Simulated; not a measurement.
# Be (Im-3m, 1 atom in the cell): from the cell to its phonons

Aim: the vibrations of Be (Im-3m, 1 atom in the cell), their spectra, and whether the structure is stable.

Method: DFT PBEsol, scalar-relativistic, plane waves, PAW.

This is not the structure that Be takes at ambient pressure and room temperature (hexagonal, No. 194); it is a model or a phase of other conditions.

## (1) Starting point

The structure is cubic, space group Im-3m (No. 229). Conventional cell: a = 2.506 Å, b = 2.506 Å, c = 2.506 Å, α = 90.00°, β = 90.00°, γ = 90.00°. Be has 8 Be at 2.17 Å nearest.

## (2) Relaxation

Harmonic phonons are second derivatives at a point where the forces vanish, and they are wanted at zero stress, so atoms and cell are relaxed first.

input.yaml

```yaml
crystal:
  lattice:
    - [-1.2531209513, 1.2531209513, 1.2531209513]
    - [1.2531209513, -1.2531209513, 1.2531209513]
    - [1.2531209513, 1.2531209513, -1.2531209513]
  atoms:
    - { symbol: Be, position: [0.0, 0.0, 0.0] }
kpoints:
  mp_grid: { grid: [22, 22, 22] }
hamiltonian:
  xc: pbesol
scf:
  occupations: { method: gaussian, width: 0.1 }
output:
  forces: true
  stress: true
  eigenvalues: true
  write_density: true
  write_potential: true
  elf: true
  volumetric_format: npy
relax:
  adjacent_minimum: "off"
  f_tol: 0.005
  max_steps: 80
  cell: { stress_tol: 0.05 }
```

Started as:

```sh
$ dft run input.yaml --threads 4 --pin off --max-ram 7168MiB --backend cpu --events-out ev --progress --plain --runs-dir out
```

Numbers of over 12 decimals in the logs are rounded to 6 here.

What it wrote:

```text
Engine: dft, aarch64-unknown-linux-gnu
Pseudopotentials: kind: paw
Pseudopotential: Be, paw, valence charge 2, recommended cutoff 420 eV (normal), Be.paw
Functional definition: PBEsol
  exchange = pbesol_x
  correlation = pbesol_c
Crystal: 1 atoms, lattice volume = 7.871 Å³
Basis set: ecut = 420 eV, 141 PW (Γ), exchange–correlation on 30×30×30 points (8 copies of the dense FFT grid, shifted against one another)
Bands: 5, of which v1, the nominal top of the filled ones, is band 1 counted from 1 (0 counted from 0)
Symmetry: 48 space group operations
Space group: Im-3m (ITA 229), of the structure as read, at distance tolerance 2.0e-5 Å
k-points: 328 of 10648
Non-local potential: Be, projectors of the file, l = 0: 2, l = 1: 2, l = 2: 1
PAW form: soft (Blöchl's): semilocal exchange-correlation on the pseudo side does not see the compensation charge
PAW frozen core: Be, regenerated for the run's functional, and the local potential with it (the file was generated under x = pbe(κ = 0.804, μ = 0.219515), c = pbe(β = 0.066725))
PAW one-centre angular grid: Be, 110 points (default); XC on 64 Gauss nodes
Initial density: superposition of atomic densities (neutral atoms: chi_scale 0, normalization atom), corrected by the library's trained network
Initial wavefunctions: pseudopotential atomic-orbital guess
Functional: x = pbesol(κ = 0.804, μ = 0.123457), c = pbesol(β = 0.046)
SCF iter   1: F=—  HF=-90.249818 eV  |F-HF|=—  |Δ(HF+E_count)|=         —  Δρ=6.41e-4  dr2=1.68e-5  ethr=1.77e-3  ⟨swp⟩=4.6  Hψ=15142  notcnv=0
preconditioner: auto → none  [metal: Δε(μ)=0.039 eV  Ē_g=18.939 eV  σ=0.100 eV  W_gap=0.21  n_scr=0 (ndim 8)  ℏωp=18.7 eV  f_vac=0.000  D(μ)=0.17/eV (n_scr^D=0)]
SCF iter   2: F=—  HF=-90.249818 eV  |F-HF|=—  |Δ(HF+E_count)|=   4.01e-7  Δρ=2.98e-4  dr2=3.44e-6  ethr=8.42e-7  ⟨swp⟩=1.9  Hψ=4552  notcnv=0
iter 3 did not close the SCF: its close was put off for the readings that it lacked (scf_convergence_deferred on its scf_iter line)
SCF iter   3: F=-90.249797 eV  HF=-90.249797 eV  |F-HF|=2.93e-9  |Δ(HF+E_count)|=   2.05e-5  Δρ=1.57e-5  dr2=1.20e-8  ethr=1.72e-7  ⟨swp⟩=2.0  Hψ=2062  notcnv=0
iter 4 did not close the SCF: its close was put off for the readings that it lacked (scf_convergence_deferred on its scf_iter line)
SCF iter   4: F=-90.249797 eV  HF=-90.249797 eV  |F-HF|=1.07e-10  |Δ(HF+E_count)|=   2.70e-9  Δρ=9.35e-7  dr2=2.51e-11  ethr=6.00e-10  ⟨swp⟩=1.0  Hψ=1737  notcnv=0
iter 5 did not close the SCF: its close was put off for the readings that it lacked (scf_convergence_deferred on its scf_iter line)
SCF iter   5: F=-90.249797 eV  HF=-90.249797 eV  |F-HF|=2.42e-13  |Δ(HF+E_count)|=  1.02e-10  Δρ=1.69e-7  dr2=5.31e-13  ethr=1.25e-12  ⟨swp⟩=2.0  Hψ=2065  notcnv=0
SCF iter   6: F=-90.249797 eV  HF=-90.249797 eV  |F-HF|=1.42e-14  |Δ(HF+E_count)|=  2.27e-13  Δρ=2.44e-9  dr2=1.31e-16  ethr=1.00e-12  ⟨swp⟩=2.0  Hψ=4365  notcnv=0
SCF 1 converged in 6 iterations: F = -90.249797 eV  dr2 = 1.31e-16
  greatest PAW one-centre occupation: 0.348 electrons in one spin orbital (limit 2), on the Be atom at site 0 (counted from 0), in its partial waves of l = 0
relax step   1: F+E_penalty+E_count = -90.24979749 eV  Δ(F+E_penalty+E_count) = +0.000e0 eV  max|allowed force component| = 0.000e0 eV/Å  Δτ_max = 0.0000 Å  P = -1.938 GPa  Ω = 7.871 Å³  (6 SCF iters, accepted)
Crystal: 1 atoms, lattice volume = 7.805 Å³
Initial density: handed on by an earlier stage of this run
Initial wavefunctions: those handed on with the density
iter 1 solved again at ethr=2.81e-8 eV; its pass at ethr=3.10e-3 eV (dr2=5.62e-7 eV) is discarded
SCF iter   1: F=—  HF=-90.250361 eV  |F-HF|=—  |Δ(HF+E_count)|=         —  Δρ=1.72e-4  dr2=5.65e-7  ethr=2.81e-8  ⟨swp⟩=2.5  Hψ=16853  notcnv=0
preconditioner: auto → none  [metal: Δε(μ)=0.048 eV  Ē_g=19.045 eV  σ=0.100 eV  W_gap=0.25  n_scr=0 (ndim 8)  ℏωp=18.8 eV  f_vac=0.000  D(μ)=0.17/eV (n_scr^D=0)]
SCF iter   2: F=—  HF=-90.250398 eV  |F-HF|=—  |Δ(HF+E_count)|=   3.71e-5  Δρ=8.69e-5  dr2=1.43e-7  ethr=2.81e-8  ⟨swp⟩=1.0  Hψ=1640  notcnv=0
SCF iter   3: F=-90.250398 eV  HF=-90.250398 eV  |F-HF|=1.09e-11  |Δ(HF+E_count)|=   5.06e-9  Δρ=7.35e-7  dr2=1.28e-11  ethr=5.00e-9  ⟨swp⟩=6.4  Hψ=9074  notcnv=0
SCF 2 converged in 3 iterations: F = -90.250398 eV  dr2 = 1.28e-11
  greatest PAW one-centre occupation: 0.350 electrons in one spin orbital (limit 2), on the Be atom at site 0 (counted from 0), in its partial waves of l = 0
relax step   2: F+E_penalty+E_count = -90.25039818 eV  Δ(F+E_penalty+E_count) = -6.007e-4 eV  max|allowed force component| = 0.000e0 eV/Å  Δτ_max = 0.0000 Å  P = -0.916 GPa  Ω = 7.805 Å³  energy of the carried Pulay correction = +8.749e-6 eV  (3 SCF iters, dr2 threshold 1.00e-7 eV, accepted)
Crystal: 1 atoms, lattice volume = 7.746 Å³
iter 1 solved again at ethr=2.22e-8 eV; its pass at ethr=3.10e-3 eV (dr2=4.43e-7 eV) is discarded
SCF iter   1: F=—  HF=-90.250534 eV  |F-HF|=—  |Δ(HF+E_count)|=         —  Δρ=1.55e-4  dr2=4.46e-7  ethr=2.22e-8  ⟨swp⟩=2.5  Hψ=16862  notcnv=0
preconditioner: auto → none  [metal: Δε(μ)=0.050 eV  Ē_g=19.147 eV  σ=0.100 eV  W_gap=0.26  n_scr=0 (ndim 8)  ℏωp=18.9 eV  f_vac=0.000  D(μ)=0.17/eV (n_scr^D=0)]
SCF iter   2: F=—  HF=-90.250571 eV  |F-HF|=—  |Δ(HF+E_count)|=   3.69e-5  Δρ=7.81e-5  dr2=1.13e-7  ethr=2.22e-8  ⟨swp⟩=1.0  Hψ=1640  notcnv=0
SCF iter   3: F=-90.250571 eV  HF=-90.250571 eV  |F-HF|=7.87e-12  |Δ(HF+E_count)|=   8.49e-9  Δρ=6.62e-7  dr2=1.12e-11  ethr=5.00e-9  ⟨swp⟩=6.2  Hψ=8853  notcnv=0
SCF 3 converged in 3 iterations: F = -90.250571 eV  dr2 = 1.12e-11
  greatest PAW one-centre occupation: 0.351 electrons in one spin orbital (limit 2), on the Be atom at site 0 (counted from 0), in its partial waves of l = 0
relax step   3: F+E_penalty+E_count = -90.25057106 eV  Δ(F+E_penalty+E_count) = -1.729e-4 eV  max|allowed force component| = 0.000e0 eV/Å  Δτ_max = 0.0000 Å  P = +0.017 GPa  Ω = 7.746 Å³  energy of the carried Pulay correction = +1.653e-5 eV  (3 SCF iters, dr2 threshold 1.00e-7 eV, accepted)
Initial wavefunctions: pseudopotential atomic-orbital guess (no wavefunctions were taken with the density)
iter 1 solved again at ethr=1.17e-10 eV; its pass at ethr=3.10e-3 eV (dr2=2.34e-9 eV) is discarded
SCF iter   1: F=—  HF=-90.250520 eV  |F-HF|=—  |Δ(HF+E_count)|=         —  Δρ=9.20e-6  dr2=6.11e-10  ethr=1.17e-10  ⟨swp⟩=3.2  Hψ=20668  notcnv=0
SCF iter   2: F=—  HF=-90.250556 eV  |F-HF|=—  |Δ(HF+E_count)|=   3.69e-5  Δρ=4.50e-6  dr2=1.51e-10  ethr=3.06e-11  ⟨swp⟩=2.0  Hψ=1970  notcnv=0
SCF iter   3: F=-90.250556 eV  HF=-90.250556 eV  |F-HF|=2.84e-14  |Δ(HF+E_count)|=  3.03e-10  Δρ=3.63e-7  dr2=3.53e-12  ethr=1.00e-12  ⟨swp⟩=3.1  Hψ=4763  notcnv=0
SCF 4 converged in 3 iterations: F = -90.250556 eV  dr2 = 3.53e-12
relax step   4: F+E_penalty+E_count = -90.25055645 eV  Δ(F+E_penalty+E_count) = +1.461e-5 eV  max|allowed force component| = 0.000e0 eV/Å  Δτ_max = 0.0000 Å  P = +0.013 GPa  Ω = 7.746 Å³  stress off target by 1.26e-2 GPa  SCF on the basis re-selected at this cell (its energy is not comparable with the rows above)  (3 SCF iters)
basis re-selected at this cell: Δ(F+E_penalty+E_count) = +1.461e-5 eV, ΔP = -0.004 GPa vs the last step (what re-selecting the basis moved, of the pressure what is left beyond the Pulay correction that the steps carried, after the strain that the cell walked since its last selection, with what the two solves' SCF thresholds leave and, on support functions, any second-order correction that the steps lacked; it is no measure of the basis error at this ecutwfc). This SCF's stress stands 1.26e-2 GPa from its target on what of the cell is left free (relax.cell.stress_tol is 5.00e-2 GPa) and its largest allowed force component is 0.00e0 eV/Å (relax.f_tol is 5.00e-3 eV/Å): [rest of the remark cut]
SCF converged after 3 iterations
Free energy (F): -90.250556 eV
Harris-Foulkes:  -90.250556 eV  (|F-HF|=2.84e-14)
Internal energy: -90.249731 eV  (E = F + TS)
E sigma→0 (E₀):  -90.250144 eV
Entropy (-TS):   -0.000825 eV (-0.825 meV/atom)
Fermi energy:    9.121724 eV
--- Per-component energies (eV) ---
  E_band       = 6.448812
  E_kinetic    = 21.446484
  E_local      = 3.034641  (includes V_loc(G=0)·N_el)
  E_nonlocal   = 4.304994
  E_hartree    = 0.020968
  E_xc         = -19.804545
  E_vxc        = -21.026146  (∫ρ·V_xc dr)
  E_paw        = -57.219905  (= ΣΔE_a)
  E_vpaw       = -1.353096  (= ΣTr[D̂ρ^β])
  E_aug_tail   = -0.000001  (compensation charges beyond the density's cutoff)
  E_ewald      = -42.041900
  E_core_change = 0.009531  (= ΣΔE_core)
  E_smearing   = -0.000825  (= −TS)
  E_closure    = 0.000000  (closes the sum)
  Σ components = -90.250556   (vs F -90.250556, Δ=0.00e0)
--- Forces (eV/Å), atoms counted from 1 ---
  atom   1  Be     0.00000000    -0.00000000    -0.00000000
  max |Σ_I F_I| component: 7.06e-33 eV/Å
--- Stress (GPa, compression-positive) ---
        0.012648      -0.000000       0.000000
        0.000000       0.012648       0.000000
       -0.000000       0.000000       0.012648
  P = ⅓ Tr σ = 0.0126 GPa (0.126 kbar)
--- Band table (eV; the first three rows and the last of 328) ---
  k-point 0: bands = ["-3.1501", "28.7626", "28.7626", "28.7626", "40.1020"]
  k-point 1: bands = ["-3.0775", "28.3993", "28.4574", "28.6753", "39.0970"]
  k-point 2: bands = ["-2.8595", "27.2808", "27.6762", "28.4183", "37.1776"]
  k-point 327: bands = ["13.1604", "13.1604", "13.1604", "19.0394", "19.0394"]
--- Relaxed structure (3 steps of the walk, 3 accepted, 1 SCFs on fresh bases) ---
  F+E_penalty+E_count = -90.25055645 eV   max|allowed force component| = 0.000e0 eV/Å   (the final SCF, on the basis selected at the relaxed cell)
  cell:  # Å, volume = 7.7464 Å³
    - [-1.246463, 1.246463, 1.246463]
    - [1.246463, -1.246463, 1.246463]
    - [1.246463, 1.246463, -1.246463]
  atoms:
    - { symbol: Be, position: [0.0, 0.0, 0.0] }
```

Wall time 2.5 s (4 threads of Arm Neoverse V1, shared host); peak memory 0.28 GiB.

Step by step:

```
step  energy less that of the first step (eV)  largest force component (eV/Å)  pressure (GPa)  volume (Å³)
   1                                   0.0000                          0.0000           -1.94         7.87
   2                                  -0.0006                          0.0000           -0.92         7.80
   3                                  -0.0008                          0.0000            0.02         7.75
  4*                                  -0.0008                          0.0000            0.01         7.75
```

Relaxation steps marked * repeat the geometry before them on a plane-wave basis chosen anew for their cell, so energy and pressure can jump there.

```
conventional cell, symmetrised  before  after  change
                         a (Å)   2.506  2.493  -0.5 %
                         b (Å)   2.506  2.493  -0.5 %
                         c (Å)   2.506  2.493  -0.5 %
              volume (Å³/atom)    7.87   7.75  -1.6 %
```

The relaxed structure:

```xyz
1
Lattice="-1.2465 1.2465 1.2465 1.2465 -1.2465 1.2465 1.2465 1.2465 -1.2465" Properties=species:S:1:pos:R:3 pbc="T T T"
Be    0.0000    0.0000    0.0000
```

Numbers from this step:

```yaml
pressure: 0.01265 GPa
volume_per_atom: 7.746 Å³
gap_on_the_k_mesh: 0 eV
```

Electrostatic potential energy in the ac plane of the conventional cell at fractional y = 0.000, with atoms of Be within 0.2 Å of it. With pseudopotentials it is smooth inside the atoms' cores, unlike the true potential.

Ten even steps from '0' (-41 eV) to '9' (8 eV):
```
0013689999986310
1135789999987531
3356899999998653
6678999999999876
8889999999999988
9999999999999999
9999999999999999
9999999999999999
9999999999999999
9999999999999999
8889999999999988
6678999999999876
3356899999998653
1135789999987531
0013689999986310
0013689999986310
```
Columns run along a (2.5 Å; values clipped at the 3rd and 97th percentile), rows up along c (2.5 Å), edges of the conventional cell, whose origin can differ from the input's. Atoms in or near the plane, at fractional coordinates: Be at (0.00, 0.00).

ELF in the ac plane of the conventional cell at fractional y = 0.000, with atoms of Be within 0.2 Å of it. It is the smooth field of the valence electrons, not physical close to the nuclei.

Ten even steps from '0' (0.00) to '9' (0.62):
```
0001478999974100
0013579999985310
1134789999987431
4457899999998754
7778999999999887
8899999999999999
9999999999999999
9999999999999999
9999999999999999
8999999999999998
7788999999999877
4457899999998754
1134789999987431
0013589999975310
0001479999874100
0001478999874100
```
Columns run along a (2.5 Å), rows up along c (2.5 Å), edges of the conventional cell, whose origin can differ from the input's. Atoms in or near the plane, at fractional coordinates: Be at (0.00, 0.00).

Valence density in the ac plane of the conventional cell at fractional y = 0.000, with atoms of Be within 0.2 Å of it. It is the smooth field of the valence electrons, not physical close to the nuclei.

Ten even steps from '0' (0.05 e/Å³) to '9' (0.27 e/Å³):
```
1258999999999852
4578999999999875
7889999999999988
9999999999999999
9999999999999999
9999999999999999
9999999999999999
9999999999999999
9999999999999999
9999999999999999
9999999999999999
9999999999999999
7889999999999988
4578999999999875
1258999999999852
0147999999999741
```
Columns run along a (2.5 Å), rows up along c (2.5 Å), edges of the conventional cell, whose origin can differ from the input's. Atoms in or near the plane, at fractional coordinates: Be at (0.00, 0.00).

In this step the volume went from 7.87 to 7.75 Å³/atom.

## (3) Relaxing to small forces for the phonons

Phonons need a cell at rest on their own settings, so the relaxation is repeated with tight tolerances on forces and stress on the k mesh and occupations of the first response run.

input.yaml

```yaml
crystal:
  lattice:
    - [-1.2464629657, 1.2464629657, 1.2464629657]
    - [1.2464629657, -1.2464629657, 1.2464629657]
    - [1.2464629657, 1.2464629657, -1.2464629657]
  atoms:
    - { symbol: Be, position: [0.0, 0.0, 0.0] }
kpoints:
  mp_grid: { grid: [24, 24, 24] }
hamiltonian:
  xc: pbesol
scf:
  occupations: { method: methfessel_paxton, width: 0.15 }
output:
  forces: true
  stress: true
  eigenvalues: true
relax:
  adjacent_minimum: "off"
  f_tol: 0.001
  max_steps: 60
  cell: { stress_tol: 0.01 }
```

What it wrote:

```text
[...]
Crystal: 1 atoms, lattice volume = 7.746 Å³
Basis set: ecut = 420 eV, 141 PW (Γ), exchange–correlation on 30×30×30 points (8 copies of the dense FFT grid, shifted against one another)
Bands: 5, of which v1, the nominal top of the filled ones, is band 1 counted from 1 (0 counted from 0)
Symmetry: 48 space group operations
[...]
k-points: 413 of 13824
[...]
-0.000000       0.000000      -0.007865
  P = ⅓ Tr σ = -0.0079 GPa (-0.079 kbar)
--- Band table (eV; the first three rows and the last of 413) ---
[...]
--- Relaxed structure (2 steps of the walk, 2 accepted, 1 SCFs on fresh bases) ---
[...]
cell:  # Å, volume = 7.7458 Å³
    - [-1.246434, 1.246434, 1.246434]
    - [1.246434, -1.246434, 1.246434]
    - [1.246434, 1.246434, -1.246434]
  atoms:
    - { symbol: Be, position: [0.0, 0.0, 0.0] }
[key lines of the parts left out:]
SCF converged after 3 iterations
Free energy (F): -90.251384 eV
Fermi energy:    9.271385 eV
```

The job ended after 1.7 s (4 threads; peak memory 0.29 GiB; 5.6 s of CPU time).

Little changed from the start: no atom moved by 0.005 Å and no cell edge by 0.1 %.

Numbers from this step:

```yaml
pressure: -0.007865 GPa
```

The forces vanish by symmetry and the pressure is -0.008 GPa, within the tolerances set. The cell now holds 7.75 Å³/atom.

(Continued in part 2 of 2.)

[Logs are printed without paths, hosts, clocks, repeated set-up lines and the standing remarks that a program may print on its own settings, such as how far it seeks lower states.]

[Hosts, paths, dates, database ids (printed as entryN), source tags and the programs' standing remarks are cut or masked in the printed files.]
